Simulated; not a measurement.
## The vacancy V_F in BaSnF6 (R-3) at charge +1

Wanted: the geometry of V_F at charge +1 in BaSnF6 (R-3), and the states that it brings. We take a cell of 64 host atoms with 1 F taken out.

Calculated with an electronic-structure code; plane-wave PAW DFT, LDA; relaxation and single points of a defect supercell at fixed charge in a uniform background.

### Step 1. Starting point

The cell holds 63 atoms: 8 Ba, 8 Sn and 47 F. Cell: a = 9.621 Å, b = 9.621 Å, c = 9.621 Å, α = 97.2°, β = 97.2°, γ = 97.2°. It derives from BaSnF6 (space group R-3). Nearest the centre at fractional (0.634, 0.577, 0.283): Sn50 at 1.97 Å, F51 at 2.66 Å, F55 at 2.66 Å, Ba56 at 2.72 Å, F38 at 2.72 Å, F21 at 2.72 Å, F7 at 2.77 Å, Ba49 at 2.83 Å. The cell carries charge +1.

Screening for the image-charge correction: ε∞ = (2.53, 2.53, 2.65), ε0 = (8.72, 8.72, 8.58), computed on the host (DFPT, LDA).

The cell's shortest repeat is 9.6 Å.

### Step 2. Geometry, LDA

Each atom starts 0.03 Å or so off its site in a random direction. Forces are taken at the zone centre alone. The cell holds 1 electron fewer than the neutral one, with a uniform background that keeps it neutral on the whole.

Contents of qp1.relax/input.yaml:

```yaml
crystal:
  lattice:
    - [7.21726092, 4.1668875, 4.80695195]
    - [-7.21726092, 4.1668875, 4.80695195]
    - [0.0, -8.3337751, 4.80695187]
  atoms:
    - { symbol: Ba, position: [0.0, 0.0, 0.0] }
    - { symbol: Sn, position: [0.25, 0.25, 0.25] }
    - { symbol: F, position: [0.13394895, 0.07730371, 0.28328104] }
    - { symbol: F, position: [0.28328104, 0.13394895, 0.07730371] }
    - { symbol: F, position: [0.42269629, 0.21671896, 0.36605105] }
    - { symbol: F, position: [0.21671896, 0.36605105, 0.42269629] }
    - { symbol: F, position: [0.36605105, 0.42269629, 0.21671896] }
    - { symbol: F, position: [0.07730371, 0.28328104, 0.13394895] }
    - { symbol: Ba, position: [0.0, 0.0, 0.5] }
    - { symbol: Sn, position: [0.25, 0.25, 0.75] }
    - { symbol: F, position: [0.13394895, 0.07730371, 0.78328104] }
    - { symbol: F, position: [0.28328104, 0.13394895, 0.57730371] }
    - { symbol: F, position: [0.42269629, 0.21671896, 0.86605105] }
    - { symbol: F, position: [0.21671896, 0.36605105, 0.92269629] }
    - { symbol: F, position: [0.36605105, 0.42269629, 0.71671896] }
    - { symbol: F, position: [0.07730371, 0.28328104, 0.63394895] }
    - { symbol: Ba, position: [0.0, 0.5, 0.0] }
    - { symbol: Sn, position: [0.25, 0.75, 0.25] }
    - { symbol: F, position: [0.13394895, 0.57730371, 0.28328104] }
    - { symbol: F, position: [0.28328104, 0.63394895, 0.07730371] }
    - { symbol: F, position: [0.42269629, 0.71671896, 0.36605105] }
    - { symbol: F, position: [0.21671896, 0.86605105, 0.42269629] }
    - { symbol: F, position: [0.36605105, 0.92269629, 0.21671896] }
    - { symbol: F, position: [0.07730371, 0.78328104, 0.13394895] }
    - { symbol: Ba, position: [0.0, 0.5, 0.5] }
    - { symbol: Sn, position: [0.25, 0.75, 0.75] }
    - { symbol: F, position: [0.13394895, 0.57730371, 0.78328104] }
    - { symbol: F, position: [0.28328104, 0.63394895, 0.57730371] }
    - { symbol: F, position: [0.42269629, 0.71671896, 0.86605105] }
    - { symbol: F, position: [0.21671896, 0.86605105, 0.92269629] }
    - { symbol: F, position: [0.36605105, 0.92269629, 0.71671896] }
    - { symbol: F, position: [0.07730371, 0.78328104, 0.63394895] }
    - { symbol: Ba, position: [0.5, 0.0, 0.0] }
    - { symbol: Sn, position: [0.75, 0.25, 0.25] }
    - { symbol: F, position: [0.63394895, 0.07730371, 0.28328104] }
    - { symbol: F, position: [0.78328104, 0.13394895, 0.07730371] }
    - { symbol: F, position: [0.92269629, 0.21671896, 0.36605105] }
    - { symbol: F, position: [0.71671896, 0.36605105, 0.42269629] }
    - { symbol: F, position: [0.86605105, 0.42269629, 0.21671896] }
    - { symbol: F, position: [0.57730371, 0.28328104, 0.13394895] }
    - { symbol: Ba, position: [0.5, 0.0, 0.5] }
    - { symbol: Sn, position: [0.75, 0.25, 0.75] }
    - { symbol: F, position: [0.63394895, 0.07730371, 0.78328104] }
    - { symbol: F, position: [0.78328104, 0.13394895, 0.57730371] }
    - { symbol: F, position: [0.92269629, 0.21671896, 0.86605105] }
    - { symbol: F, position: [0.71671896, 0.36605105, 0.92269629] }
    - { symbol: F, position: [0.86605105, 0.42269629, 0.71671896] }
    - { symbol: F, position: [0.57730371, 0.28328104, 0.63394895] }
    - { symbol: Ba, position: [0.5, 0.5, 0.0] }
    - { symbol: Sn, position: [0.75, 0.75, 0.25] }
    - { symbol: F, position: [0.78328104, 0.63394895, 0.07730371] }
    - { symbol: F, position: [0.92269629, 0.71671896, 0.36605105] }
    - { symbol: F, position: [0.71671896, 0.86605105, 0.42269629] }
    - { symbol: F, position: [0.86605105, 0.92269629, 0.21671896] }
    - { symbol: F, position: [0.57730371, 0.78328104, 0.13394895] }
    - { symbol: Ba, position: [0.5, 0.5, 0.5] }
    - { symbol: Sn, position: [0.75, 0.75, 0.75] }
    - { symbol: F, position: [0.63394895, 0.57730371, 0.78328104] }
    - { symbol: F, position: [0.78328104, 0.63394895, 0.57730371] }
    - { symbol: F, position: [0.92269629, 0.71671896, 0.86605105] }
    - { symbol: F, position: [0.71671896, 0.86605105, 0.92269629] }
    - { symbol: F, position: [0.86605105, 0.92269629, 0.71671896] }
    - { symbol: F, position: [0.57730371, 0.78328104, 0.63394895] }
  host:
    repeats: [2, 2, 2]
    atoms:
      - { symbol: Ba, position: [0.0, 0.0, 0.0] }
      - { symbol: Sn, position: [0.5, 0.5, 0.5] }
      # ... 6 more atoms of the perfect host
total_charge: 1
basis:
  ecutwfc: 420
  xc_grid: 2
hamiltonian:
  xc: lda
kpoints:
  mp_grid: { grid: [1, 1, 1] }
scf:
  occupations: { method: fixed }
  max_iter: 60
output:
  forces: true
  charged_corrections:
    epsilon: [2.53, 2.53, 2.65]
    static_epsilon: [8.72, 8.72, 8.58]
    defect_position: [0.635119, 0.58194, 0.284689]
relax:
  f_tol: 0.02
  max_steps: 80
  random_displacement: { amplitude: 0.03, seed: 2701 }
checkpoint:
  write: "../qp1.relax.run"
  compress: false
  write_wavefunctions: true
  write_every: 100000
```

The run is started by

```bash
$ dft run input.yaml --threads 4 --pin off --max-ram 6594MiB --backend cpu --events-out ev --progress --plain --runs-dir out
```

Numbers of over 12 decimals in the logs are rounded to 6 here.

What it wrote:

```text
[... repeated set-up lines and file paths are left out, and long positions are rounded to six places ...]
Engine: dft, aarch64-unknown-linux-gnu
Pseudopotentials: kind: paw
Pseudopotential: Ba, paw, valence charge 10, recommended cutoff 420 eV (normal), Ba.paw
Pseudopotential: Sn, paw, valence charge 14, recommended cutoff 420 eV (normal), Sn.paw
Pseudopotential: F, paw, valence charge 7, recommended cutoff 420 eV (normal), F.paw
Functional definition: SPW92
  exchange = slater_x
  correlation = pw_c
Crystal: 63 atoms, lattice volume = 867.372 Å³
Basis set: ecut = 420 eV, 16907 PW (Γ), exchange–correlation on 144×144×144 points (8 copies of the dense FFT grid, shifted against one another)
Bands: 323, of which v1, the nominal top of the filled ones, is band 260 counted from 1 (259 counted from 0)
Symmetry: 1 space group operations
k-points: 1
Non-local potential: Ba, projectors of the file, l = 0: 3, l = 1: 2, l = 2: 2, l = 3: 2
Non-local potential: Sn, projectors of the file, l = 0: 2, l = 1: 2, l = 2: 2, l = 3: 2
Non-local potential: F, projectors of the file, l = 0: 2, l = 1: 2, l = 2: 1
PAW form: soft (Blöchl's): semilocal exchange-correlation on the pseudo side does not see the compensation charge
PAW frozen core: Ba, regenerated for the run's functional, and the local potential with it (the file was generated under x = pbe(κ = 0.804, μ = 0.219515), c = pbe(β = 0.066725))
PAW frozen core: Sn, regenerated for the run's functional, and the local potential with it (the file was generated under x = pbe(κ = 0.804, μ = 0.219515), c = pbe(β = 0.066725))
PAW frozen core: F, regenerated for the run's functional, and the local potential with it (the file was generated under x = pbe(κ = 0.804, μ = 0.219515), c = pbe(β = 0.066725))
PAW one-centre angular grid: Ba, 194 points (default); XC on 64 Gauss nodes
PAW one-centre angular grid: Sn, 590 points (default); XC on 64 Gauss nodes
PAW one-centre angular grid: F, 110 points (default); XC on 64 Gauss nodes
Initial density: superposition of atomic densities (neutral atoms scaled as one to the charged cell's electrons: chi_scale 0, normalization atom), corrected by the library's trained network
Initial wavefunctions: pseudopotential atomic-orbital guess
Functional: x = slater, c = lda
SCF iter   1: F=—  HF=-130649.430503 eV  |F-HF|=—  |Δ(HF+E_count)|=         —  Δρ=1.56e-2  dr2=2.25e0  ethr=1.77e-3  ⟨swp⟩=4.0  Hψ=1095  notcnv=0  defer=60
preconditioner: auto → Resta (q_TF=auto, 2.505 Å⁻¹)  ε∞=3.4  [insulator: Δε(μ)=3.361 eV  Ē_g=18.741 eV  n_scr=212 (ndim 8)  ℏωp=28.8 eV  f_vac=0.042  ε∞_Penn≈3.4]
SCF iter   2: F=—  HF=-130648.795062 eV  |F-HF|=—  |Δ(HF+E_count)|=   6.35e-1  Δρ=5.00e-3  dr2=3.68e-1  ethr=4.32e-4  ⟨swp⟩=3.0  Hψ=602  notcnv=0  defer=61
SCF iter   3: F=—  HF=-130648.686125 eV  |F-HF|=—  |Δ(HF+E_count)|=   1.09e-1  Δρ=2.42e-3  dr2=1.20e-1  ethr=7.07e-5  ⟨swp⟩=4.0  Hψ=486  notcnv=0  defer=61
SCF iter   4: F=—  HF=-130648.640989 eV  |F-HF|=—  |Δ(HF+E_count)|=   4.51e-2  Δρ=1.02e-3  dr2=8.64e-3  ethr=2.30e-5  ⟨swp⟩=4.0  Hψ=604  notcnv=0  defer=61
SCF iter   5: F=—  HF=-130648.641295 eV  |F-HF|=—  |Δ(HF+E_count)|=   3.06e-4  Δρ=6.52e-4  dr2=2.83e-3  ethr=1.66e-6  ⟨swp⟩=3.0  Hψ=657  notcnv=0  defer=61
SCF iter   6: F=—  HF=-130648.640736 eV  |F-HF|=—  |Δ(HF+E_count)|=   5.59e-4  Δρ=1.44e-4  dr2=1.45e-4  ethr=5.44e-7  ⟨swp⟩=2.0  Hψ=522  notcnv=0  defer=61
SCF iter   7: F=—  HF=-130648.640768 eV  |F-HF|=—  |Δ(HF+E_count)|=   3.14e-5  Δρ=7.65e-5  dr2=3.52e-5  ethr=2.79e-8  ⟨swp⟩=2.0  Hψ=508  notcnv=0  defer=61
SCF iter   8: F=-130648.640763 eV  HF=-130648.640766 eV  |F-HF|=2.71e-6  |Δ(HF+E_count)|=   2.12e-6  Δρ=3.15e-5  dr2=6.29e-6  ethr=1.92e-9  ⟨swp⟩=5.0  Hψ=1146  notcnv=0
SCF 1 converged in 8 iterations: F = -130648.640763 eV  dr2 = 6.29e-6
  greatest PAW one-centre occupation: 0.999 electrons in one spin orbital (limit 2), on the Sn atom at site 1 (counted from 0), in its partial waves of l = 2
relax step   1: F+E_penalty+E_count = -130648.64076295 eV  Δ(F+E_penalty+E_count) = +0.000e0 eV  max|allowed force component| = 2.661e0 eV/Å  Δτ_max = 0.0000 Å  (8 SCF iters, dr2 threshold 1.00e-5 eV, accepted)
[... the SCF cycles and remarks between the steps are left out from here to the last step ...]
relax step   2: F+E_penalty+E_count = -130649.70512346 eV  Δ(F+E_penalty+E_count) = -1.064e0 eV  max|allowed force component| = 8.401e-1 eV/Å  Δτ_max = 0.1950 Å  (7 SCF iters, dr2 threshold 1.00e-4 eV, accepted)
relax step   3: F+E_penalty+E_count = -130649.99882007 eV  Δ(F+E_penalty+E_count) = -2.937e-1 eV  max|allowed force component| = 5.078e-1 eV/Å  Δτ_max = 0.1086 Å  (6 SCF iters, dr2 threshold 4.41e-5 eV, accepted)
relax step   4: F+E_penalty+E_count = -130650.08146349 eV  Δ(F+E_penalty+E_count) = -8.264e-2 eV  max|allowed force component| = 8.092e-2 eV/Å  Δτ_max = 0.1298 Å  (6 SCF iters, dr2 threshold 2.57e-5 eV, accepted)
relax step   5: F+E_penalty+E_count = -130650.09553653 eV  Δ(F+E_penalty+E_count) = -1.407e-2 eV  max|allowed force component| = 3.129e-2 eV/Å  Δτ_max = 0.0644 Å  (7 SCF iters, dr2 threshold 4.09e-7 eV, accepted)
relax step   6: F+E_penalty+E_count = -130650.09684236 eV  Δ(F+E_penalty+E_count) = -1.306e-3 eV  max|allowed force component| = 2.121e-2 eV/Å  Δτ_max = 0.0169 Å  (7 SCF iters, accepted)
SCF iter   1: F=—  HF=-130650.096328 eV  |F-HF|=—  |Δ(HF+E_count)|=         —  Δρ=7.21e-4  dr2=1.88e-3  ethr=4.20e-6  ⟨swp⟩=5.0  Hψ=704  notcnv=0  defer=61
SCF iter   2: F=—  HF=-130650.095729 eV  |F-HF|=—  |Δ(HF+E_count)|=   5.99e-4  Δρ=3.21e-4  dr2=3.34e-4  ethr=3.62e-7  ⟨swp⟩=2.0  Hψ=459  notcnv=0  defer=59
SCF iter   3: F=—  HF=-130650.095621 eV  |F-HF|=—  |Δ(HF+E_count)|=   1.09e-4  Δρ=7.62e-5  dr2=3.09e-5  ethr=6.41e-8  ⟨swp⟩=2.0  Hψ=500  notcnv=0  defer=54
SCF iter   4: F=—  HF=-130650.097198 eV  |F-HF|=—  |Δ(HF+E_count)|=   1.58e-3  Δρ=2.90e-5  dr2=5.26e-6  ethr=5.94e-9  ⟨swp⟩=2.0  Hψ=520  notcnv=0  defer=54
SCF iter   5: F=—  HF=-130650.097197 eV  |F-HF|=—  |Δ(HF+E_count)|=   8.82e-7  Δρ=6.64e-6  dr2=5.85e-7  ethr=1.01e-9  ⟨swp⟩=2.0  Hψ=510  notcnv=0  defer=54
SCF iter   6: F=-130650.097197 eV  HF=-130650.097197 eV  |F-HF|=4.71e-8  |Δ(HF+E_count)|=   1.07e-7  Δρ=3.36e-6  dr2=7.92e-8  ethr=1.92e-11  ⟨swp⟩=5.0  Hψ=1312  notcnv=0
SCF 7 converged in 6 iterations: F = -130650.097197 eV  dr2 = 7.92e-8
relax step   7: F+E_penalty+E_count = -130650.09719663 eV  Δ(F+E_penalty+E_count) = -3.543e-4 eV  max|allowed force component| = 2.086e-3 eV/Å  Δτ_max = 0.0100 Å  (6 SCF iters, accepted)
NSCF: frozen V_eff on 1 k-points
the band table was solved once a step of the walk had ended and its energy, with any forces and stress, was formed, with the checks that follow a solve (1415 applications of the Hamiltonian). They found nothing against the state; [...]
SCF converged after 6 iterations
Free energy (F): -130650.097197 eV
Harris-Foulkes:  -130650.097197 eV  (|F-HF|=4.71e-8)
Internal energy: -130650.097197 eV  (E = F + TS)
E sigma→0 (E₀):  -130650.097197 eV
Fermi energy:    3.808074 eV
--- Per-component energies (eV) ---
  E_band       = -2506.741127
  E_kinetic    = 12521.105117
  E_local      = -38197.527787  (includes V_loc(G=0)·N_el)
  E_nonlocal   = 3842.038932
  E_hartree    = 16190.474740
  E_xc         = -8000.601930
  E_vxc        = -6588.116948  (∫ρ·V_xc dr)
  E_paw        = -81339.566496  (= ΣΔE_a)
  E_vpaw       = -6465.288176  (= ΣTr[D̂ρ^β])
  E_aug_tail   = 0.094787  (compensation charges beyond the density's cutoff)
  E_ewald      = -35677.096701
  E_core_change = 10.982141  (= ΣΔE_core)
  E_smearing   = -0.000000  (= −TS)
  E_closure    = 0.000000  (closes the sum)
  E_deformation_potential = 15.426569  (in the stress; not in F)
  Σ components = -130650.097197   (vs F -130650.097197, Δ=0.00e0)
--- Forces (eV/Å), atoms counted from 1 ---
  atom   1  Ba    -0.00036977     0.00023303    -0.00022682
  atom   2  Sn     0.00048669    -0.00025327    -0.00107203
  [... 4 atoms left out ...]
  atom   7  F      0.00007275     0.00071882     0.00039673
  [... 13 atoms left out ...]
  atom  21  F      0.00026276     0.00064766     0.00054469
  [... 16 atoms left out ...]
  atom  38  F      0.00003651     0.00043895     0.00082031
  [... 10 atoms left out ...]
  atom  49  Ba    -0.00085462     0.00097743    -0.00087840
  atom  50  Sn     0.00032800     0.00208660     0.00158901
  atom  51  F      0.00014033    -0.00013790    -0.00100082
  atom  52  F      0.00042586     0.00069620     0.00008528
  atom  53  F     -0.00093924    -0.00036826    -0.00107694
  [... 1 atom left out ...]
  atom  55  F     -0.00110822     0.00057520    -0.00125906
  atom  56  Ba     0.00093177    -0.00057573     0.00023610
  [... 7 atoms left out ...]
  max |Σ_I F_I| component: 5.93e-5 eV/Å
--- Charged-cell corrections in eV (Makov–Payne, q = +1.000 e, ε = [8.720, 8.720, 8.580]) ---
  F (periodic)     = -130650.097197  (uncorrected; the corrections below are reported, never added to it)
  E_corr1          = +0.247676  (monopole, q²α_M/2ε̄L, of the cell on which ε is isotropic)
  F Makov-Payne    = -130649.849521  (F + E_corr1; no measured alignment; for a localised charge, not one spread in a band: unchecked)
  no potential alignment in this run, which stands beside a crystal: run the host's input off dft write-host-input, and read the two finished runs by dft place-levels (neither reads a slab, a wire or a sheet, whose cell leaves a vacuum)
--- Band table (eV) ---
  k-point 0: bands = ["-18.8268", "-18.7762", "-18.7164", "-18.6882", [... 315 left out ...] "15.5583", "15.6013", "15.7647", "15.8246"]
--- Relaxed structure (7 steps of the walk, 7 accepted, 0 SCFs on fresh bases) ---
  F+E_penalty+E_count = -130650.09719663 eV   max|allowed force component| = 2.086e-3 eV/Å
  atoms:
    - { symbol: Ba, position: [0.009536, 0.007877, -0.002659] }
    - { symbol: Sn, position: [0.255956, 0.253432, 0.253060] }
    [... 4 atoms left out ...]
    - { symbol: F, position: [0.375966, 0.426149, 0.221962] }
    [... 13 atoms left out ...]
    - { symbol: F, position: [0.424504, 0.708212, 0.362446] }
    [... 16 atoms left out ...]
    - { symbol: F, position: [0.707588, 0.380203, 0.407357] }
    [... 10 atoms left out ...]
    - { symbol: Ba, position: [0.491427, 0.494076, -0.010132] }
    - { symbol: Sn, position: [0.762427, 0.775108, 0.235770] }
    - { symbol: F, position: [0.767314, 0.617589, 0.092046] }
    - { symbol: F, position: [0.913720, 0.716382, 0.357364] }
    - { symbol: F, position: [0.711683, 0.857917, 0.413071] }
    [... 1 atom left out ...]
    - { symbol: F, position: [0.570730, 0.765218, 0.143715] }
    - { symbol: Ba, position: [0.496001, 0.499286, 0.511954] }
    [... 7 atoms left out ...]
```

It took 48 s on 4 threads of Arm Neoverse V1, shared host; peak memory 1.2 GiB.

Step by step:

| step | energy less that of the first step (eV) | largest force component (eV/Å) |
| --- | --- | --- |
| 1 | 0.0000 | 2.6608 |
| 2 | -1.0644 | 0.8401 |
| 3 | -1.3581 | 0.5078 |
| 4 | -1.4407 | 0.0809 |
| 5 | -1.4548 | 0.0313 |
| 6 | -1.4561 | 0.0212 |
| 7 | -1.4564 | 0.0021 |

The atoms that moved most (Å, from the sites as typed, ahead of the random displacement):

| atom | dx | dy | dz | length |
| --- | --- | --- | --- | --- |
| Sn50 | -0.091 | 0.276 | 0.111 | 0.311 |
| F51 | 0.003 | -0.256 | -0.086 | 0.270 |
| F54 | -0.079 | 0.155 | 0.163 | 0.238 |
| F38 | -0.168 | 0.150 | -0.051 | 0.231 |
| F55 | 0.083 | -0.183 | -0.073 | 0.213 |
| F61 | 0.070 | -0.153 | 0.030 | 0.171 |
| Ba56 | -0.023 | -0.118 | 0.034 | 0.125 |
| Ba49 | -0.019 | 0.025 | -0.119 | 0.124 |

The largest force component ends at 0.0021 eV/Å, within the tolerance of 0.02 eV/Å. The energy fell by 1.46 eV, counted from the randomly displaced start.

The atoms nearest to the centre after the run:

| atom | distance (Å) |
| --- | --- |
| Sn50 | 2.264 |
| F51 | 2.414 |
| F55 | 2.474 |
| F38 | 2.493 |
| F21 | 2.647 |
| F7 | 2.671 |
| F53 | 2.796 |
| F52 | 2.814 |
| Ba56 | 2.839 |

(Continued in part 2 of 2.)

[Logs are printed without paths, hosts, clocks, repeated set-up lines and the standing remarks that a program may print on its own settings, such as how far it seeks lower states.]

[Hosts, paths, dates, database ids (printed as entryN), source tags and the programs' standing remarks are cut or masked in the printed files.]

[A defect's name tells the site on which it was built; relaxed atoms can leave that site.]

[For some hosts the program warned that the k-mesh of the response run may be too coarse for force constants and the static dielectric constant; such warnings are not shown here.]
